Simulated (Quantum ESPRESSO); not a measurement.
## Magnetic state of LaCr2Si2C from several starts

A self-consistent run ends on one state, which hangs on the start. Several orders of LaCr2Si2C are started in Quantum ESPRESSO and their energies compared.

Main program and level: Quantum ESPRESSO 7.5; PBE; plane waves with GBRV 1.5 PBE potentials, no spin-orbit coupling.

### 1. The starting structure

The structure is tetragonal, space group P4/mmm (No. 123). Conventional cell: a = 4.063 Å, b = 4.063 Å, c = 5.430 Å, α = 90.00°, β = 90.00°, γ = 90.00°. La has 2 C at 2.71 Å and 8 Si at 3.12 Å nearest. Cr has 2 C at 2.03 Å and 4 Si at 2.52 Å nearest. Nearest to Si lie 2 Si at 2.44 to 2.99 Å and 4 Cr at 2.52 Å and 4 La at 3.12 Å. Nearest to C lie 4 Cr at 2.03 Å and 2 La at 2.71 Å. Farther neighbours are not listed.

The cell comes from Materials Project 2023-11-01, a database of computed structures, and need not be the stable phase.

### 2. Run 1 (ferro ++)

The signs are those of the starting moments on the seeded atoms, the atoms that are given a moment.

pw.in

```
&CONTROL
  calculation = 'scf'
  prefix = 'pwscf'
  outdir = './tmp'
  pseudo_dir = './pseudo'
  disk_io = 'nowf'
/
&SYSTEM
  ibrav = 0
  celldm(1) = 8
  nat = 6
  ntyp = 4
  ecutwfc = 40
  ecutrho = 280
  nbnd = 38
  occupations = 'smearing'
  smearing = 'fd'
  degauss = 0.00367493
  nspin = 2
  starting_magnetization(1) = 0
  starting_magnetization(2) = 0.1786
  starting_magnetization(3) = 0
  starting_magnetization(4) = 0
/
&ELECTRONS
  conv_thr = 1.2d-08
  electron_maxstep = 150
  mixing_beta = 0.3
/
ATOMIC_SPECIES
La    138.9055 la_pbe_v1.uspp.F.UPF
Cr     51.9961 cr_pbe_v1.5.uspp.F.UPF
Si     28.0850 si_pbe_v1.uspp.F.UPF
C      12.0110 c_pbe_v1.2.uspp.F.UPF
CELL_PARAMETERS alat
   0.9597446555443    0.0000000000000    0.0000000000000
   0.0000000000000    0.9597446555443    0.0000000000000
   0.0000000000000    0.0000000000000    1.2826516070897
ATOMIC_POSITIONS crystal
La      0.0000000000    0.0000000000    0.0000000000
Cr      0.0000000000    0.5000000000    0.5000000000
Cr      0.5000000000    0.0000000000    0.5000000000
Si      0.5000000000    0.5000000000    0.7753029900
Si      0.5000000000    0.5000000000    0.2246970100
C       0.0000000000    0.0000000000    0.5000000000
K_POINTS automatic
8 8 8 0 0 0
```

Launch:

```sh
$ OMP_NUM_THREADS=1 mpirun -n 4 pw.x -nk 4 -in pw.in > pw.out
```

What it wrote:

```text
Program PWSCF v.7.5 starts

     Message from routine setup:
     using ibrav=0 with symmetry is DISCOURAGED, use correct ibrav instead

     K-points division:     npool     =       4
     Subspace diagonalization in iterative solution of the eigenvalue problem:

     G-vector sticks info
     --------------------
     sticks:   dense  smooth     PW     G-vecs:    dense   smooth      PW
     Sum        1313     749    225                47871    20613    3455

     Using Slab Decomposition

     bravais-lattice index     =            0
     lattice parameter (alat)  =       8.0000  a.u.
     unit-cell volume          =     604.9090 (a.u.)^3
     number of atoms/cell      =            6
     number of atomic types    =            4
     number of electrons       =        51.00
     number of Kohn-Sham states=           38
     kinetic-energy cutoff     =      40.0000  Ry
     charge density cutoff     =     280.0000  Ry
     scf convergence threshold =      1.2E-08
     mixing beta               =       0.3000
     number of iterations used =            8  plain     mixing
     Exchange-correlation= SLA  PW   PBE  PBE
                           (   1   4   3   4   0   0   0)

     celldm(1)=   8.000000  celldm(2)=   0.000000  celldm(3)=   0.000000
     celldm(4)=   0.000000  celldm(5)=   0.000000  celldm(6)=   0.000000

     crystal axes: (cart. coord. in units of alat)
               a(1) = (   0.959745   0.000000   0.000000 )
               a(2) = (   0.000000   0.959745   0.000000 )
               a(3) = (   0.000000   0.000000   1.282652 )

     reciprocal axes: (cart. coord. in units 2 pi/alat)
               b(1) = (  1.041944  0.000000  0.000000 )
               b(2) = (  0.000000  1.041944  0.000000 )
               b(3) = (  0.000000  0.000000  0.779635 )

     PseudoPot. # 1 for La read from file:
     la_pbe_v1.uspp.F.UPF
     Pseudo is Ultrasoft + core correction, Zval = 11.0
     Generated by new atomic code, or converted to UPF format
     Using radial grid of  995 points,  8 beta functions with:
                l(1) =   0
                l(2) =   0
                l(3) =   1
                l(4) =   1
                l(5) =   2
                l(6) =   2
                l(7) =   3
                l(8) =   3
     Q(r) pseudized with  8 coefficients,  rinner =    1.700   1.700   1.700
                                                       1.700   1.700   1.700
                                                       1.700

     PseudoPot. # 2 for Cr read from file:
     cr_pbe_v1.5.uspp.F.UPF
     Pseudo is Ultrasoft + core correction, Zval = 14.0
     Generated by new atomic code, or converted to UPF format
     Using radial grid of  857 points,  6 beta functions with:
                l(1) =   0
                l(2) =   0
                l(3) =   1
                l(4) =   1
                l(5) =   2
                l(6) =   2
     Q(r) pseudized with  8 coefficients,  rinner =    0.950   0.950   0.950
                                                       0.950   0.950

     PseudoPot. # 3 for Si read from file:
     si_pbe_v1.uspp.F.UPF
     Pseudo is Ultrasoft + core correction, Zval =  4.0
     Generated by new atomic code, or converted to UPF format
     Using radial grid of  899 points,  6 beta functions with:
                l(1) =   0
                l(2) =   0
                l(3) =   1
                l(4) =   1
                l(5) =   2
                l(6) =   2
     Q(r) pseudized with  8 coefficients,  rinner =    0.900   0.900   0.900
                                                       0.900   0.900

     PseudoPot. # 4 for C  read from file:
     c_pbe_v1.2.uspp.F.UPF
     Pseudo is Ultrasoft + core correction, Zval =  4.0
     Generated by new atomic code, or converted to UPF format
     Using radial grid of  721 points,  4 beta functions with:
                l(1) =   0
                l(2) =   0
                l(3) =   1
                l(4) =   1
     Q(r) pseudized with  8 coefficients,  rinner =    1.100   1.100   1.100

     atomic species   valence    mass     pseudopotential
     La               11.00   138.90550     La( 1.00)
     Cr               14.00    51.99610     Cr( 1.00)
     Si                4.00    28.08500     Si( 1.00)
     C                 4.00    12.01100     C ( 1.00)

     Starting magnetic structure
     atomic species   magnetization
     La              0.000
     Cr              0.179
     Si              0.000
     C               0.000

     16 Sym. Ops., with inversion, found

   Cartesian axes

     site n.     atom                  positions (alat units)
         1        La     tau(   1) = (   0.0000000   0.0000000   0.0000000  )
         2        Cr     tau(   2) = (   0.0000000   0.4798723   0.6413258  )
         3        Cr     tau(   3) = (   0.4798723   0.0000000   0.6413258  )
         4        Si     tau(   4) = (   0.4798723   0.4798723   0.9944436  )
         5        Si     tau(   5) = (   0.4798723   0.4798723   0.2882080  )
         6        C      tau(   6) = (   0.0000000   0.0000000   0.6413258  )

     number of k points=    75  Fermi-Dirac smearing, width (Ry)=  0.0037
                       cart. coord. in units 2pi/alat
        k(    1) = (   0.0000000   0.0000000   0.0000000), wk =   0.0019531
        k(    2) = (   0.0000000   0.0000000   0.0974544), wk =   0.0039062
        k(    3) = (   0.0000000   0.0000000   0.1949087), wk =   0.0039062
        k(    4) = (   0.0000000   0.0000000   0.2923631), wk =   0.0039062
        k(    5) = (   0.0000000   0.0000000  -0.3898175), wk =   0.0019531
        [... 70 further k-points ...]

     Dense  grid:    47871 G-vectors     FFT dimensions: (  45,  45,  60)

     Smooth grid:    20613 G-vectors     FFT dimensions: (  32,  32,  45)

     Check: negative core charge=   -0.000004
     Generating pointlists ...
     new r_m :   0.2645 (alat units)  2.1164 (a.u.) for type    1
     new r_m :   0.1979 (alat units)  1.5836 (a.u.) for type    2
     new r_m :   0.2378 (alat units)  1.9022 (a.u.) for type    3
     new r_m :   0.1979 (alat units)  1.5836 (a.u.) for type    4

     Initial potential from superposition of free atoms

     starting charge      48.9665, renormalised to      51.0000

     negative rho (up, down):  3.833E-02 3.780E-02
     Starting wfcs are   52 randomized atomic wfcs

     Self-consistent Calculation

     iteration #  1     ecut=    40.00 Ry     beta= 0.30
     Davidson diagonalization with overlap
     ethr =  1.00E-02,  avg # of iterations =  3.3

     negative rho (up, down):  3.458E-02 3.547E-02

     total energy              =    -483.33088076 Ry
     estimated scf accuracy    <       3.89570457 Ry

     total magnetization       =     2.07 Bohr mag/cell
     absolute magnetization    =     2.51 Bohr mag/cell

     iteration #  2     ecut=    40.00 Ry     beta= 0.30
     Davidson diagonalization with overlap
     ethr =  7.64E-03,  avg # of iterations =  3.4

     negative rho (up, down):  3.388E-02 3.517E-02

     total energy              =    -483.39285768 Ry
     estimated scf accuracy    <       8.61784731 Ry

     total magnetization       =     1.86 Bohr mag/cell
     absolute magnetization    =     2.73 Bohr mag/cell

     iteration #  3     ecut=    40.00 Ry     beta= 0.30
     Davidson diagonalization with overlap
     ethr =  7.64E-03,  avg # of iterations =  1.6

     negative rho (up, down):  3.032E-02 3.168E-02

     total energy              =    -484.37075027 Ry
     estimated scf accuracy    <       0.50485756 Ry

     total magnetization       =     2.68 Bohr mag/cell
     absolute magnetization    =     3.22 Bohr mag/cell

     [... further iterations left out ...]

     iteration # 15     ecut=    40.00 Ry     beta= 0.30
     Davidson diagonalization with overlap
     ethr =  9.75E-09,  avg # of iterations =  3.4

     negative rho (up, down):  2.385E-02 2.668E-02

     total energy              =    -484.42377690 Ry
     estimated scf accuracy    <       0.00000052 Ry

     total magnetization       =     1.90 Bohr mag/cell
     absolute magnetization    =     2.60 Bohr mag/cell

     iteration # 16     ecut=    40.00 Ry     beta= 0.30
     Davidson diagonalization with overlap
     ethr =  1.01E-09,  avg # of iterations =  4.1

     negative rho (up, down):  2.386E-02 2.668E-02

     total energy              =    -484.42377752 Ry
     estimated scf accuracy    <       0.00000018 Ry

     total magnetization       =     1.90 Bohr mag/cell
     absolute magnetization    =     2.59 Bohr mag/cell

     iteration # 17     ecut=    40.00 Ry     beta= 0.30
     Davidson diagonalization with overlap
     ethr =  3.54E-10,  avg # of iterations =  3.1

     negative rho (up, down):  2.386E-02 2.669E-02

     total energy              =    -484.42377772 Ry
     estimated scf accuracy    <       0.00000003 Ry

     total magnetization       =     1.90 Bohr mag/cell
     absolute magnetization    =     2.59 Bohr mag/cell

     iteration # 18     ecut=    40.00 Ry     beta= 0.30
     Davidson diagonalization with overlap
     ethr =  6.42E-11,  avg # of iterations =  4.3

     negative rho (up, down):  2.386E-02 2.669E-02

     Magnetic moment per site  (integrated on atomic sphere of radius R)
     atom   1 (R=0.265)  charge=  7.3981  magn= -0.0166
     atom   2 (R=0.198)  charge= 11.0941  magn=  0.9126
     atom   3 (R=0.198)  charge= 11.0941  magn=  0.9126
     atom   4 (R=0.238)  charge=  2.0131  magn= -0.0420
     atom   5 (R=0.238)  charge=  2.0131  magn= -0.0420
     atom   6 (R=0.198)  charge=  3.0699  magn= -0.1386

     End of self-consistent calculation

     Number of k-points >= 100: set verbosity='high' to print the bands.

     the Fermi energy is    13.6793 ev

!    total energy              =    -484.42377777 Ry
     estimated scf accuracy    <          9.9E-09 Ry
     smearing contrib. (-TS)   =      -0.00276704 Ry
     internal energy E=F+TS    =    -484.42101073 Ry

     The total energy is F=E-TS. E is the sum of the following terms:
     one-electron contribution =    -227.72657545 Ry
     hartree contribution      =     138.97817538 Ry
     xc contribution           =    -106.56973311 Ry
     ewald contribution        =    -289.10287755 Ry

     total magnetization       =     1.90 Bohr mag/cell
     absolute magnetization    =     2.59 Bohr mag/cell

     convergence has been achieved in  18 iterations

=------------------------------------------------------------------------------=
   JOB DONE.
=------------------------------------------------------------------------------=
```

The job ended after 93 s (4 MPI ranks of Intel Xeon Platinum 8488C (Sapphire Rapids), shared host; peak memory 0.86 GiB; 6.2 min of CPU time).

Spin moment in the atom's sphere by atom:

```csv
atom,spin moment in the atom's sphere (μB)
La1,-0.017
Cr2,0.913
Cr3,0.913
Si4,-0.042
Si5,-0.042
C6,-0.139
```

Read from the output:

* smearing term TS: 0.03765 eV
* magnetization: 1.898 μB
* absolute magnetization: 2.587 μB
* final state: ferromagnetic

Spin density in the ac plane at fractional y = 0.000, with atoms of La and Cr and C within 0.2 Å of it.

Ten even steps from '_' (-0.1 e/Å³) to '@' (1.4 e/Å³), each cell a mean:
```
____________________________
____________________________
____________________________
____________________________
__________........__________
________..............______
______....::::::::....______
________..==####++::..______
________..--%%@@==..________
________..==@@@@**....______
______....::====--....______
________..............______
________............________
____________________________
____________________________
____________________________
____________________________
____________________________
```
Columns run along a (4.1 Å), rows up along c (5.4 Å). Atoms in or near the plane, at fractional coordinates: La at (0.00, 0.00), Cr at (0.50, 0.50), C at (0.00, 0.50).

Valence density in the ac plane at fractional y = 0.000, with atoms of La and Cr and C within 0.2 Å of it. It is the smooth field of the valence electrons, not physical close to the nuclei.

Ten steps, logarithmic in the rise over the least value, from '0' (-1 e/Å³) to '9' (13 e/Å³), each cell a mean:
```
35654444445664
66554444444566
65544444444455
44444444444444
44444444444444
44444444444444
55444567654455
65555799865556
56556998965566
66555899965556
55545688754455
54444455544444
44444444444444
44444444444444
55444444444455
66544444444566
56654444445565
05654444445652
```
Columns run along a (4.1 Å), rows up along c (5.4 Å). Atoms in or near the plane, at fractional coordinates: La at (0.00, 0.00), Cr at (0.50, 0.50), C at (0.00, 0.50).

[end of part 1 of 3]

[Logs and program files are shortened in this print: banners, set-up blocks, solver, clock and traceback lines can be left out without a mark of their own.]

[Logs are printed without paths, hosts, clocks, repeated set-up lines and the standing remarks that a program may print on its own settings, such as how far it seeks lower states.]

[Hosts, paths, dates, database ids (printed as entryN), source tags and the programs' standing remarks are cut or masked in the printed files.]

[Where a cell is said to come from a database of computed structures, the database is the Materials Project.]
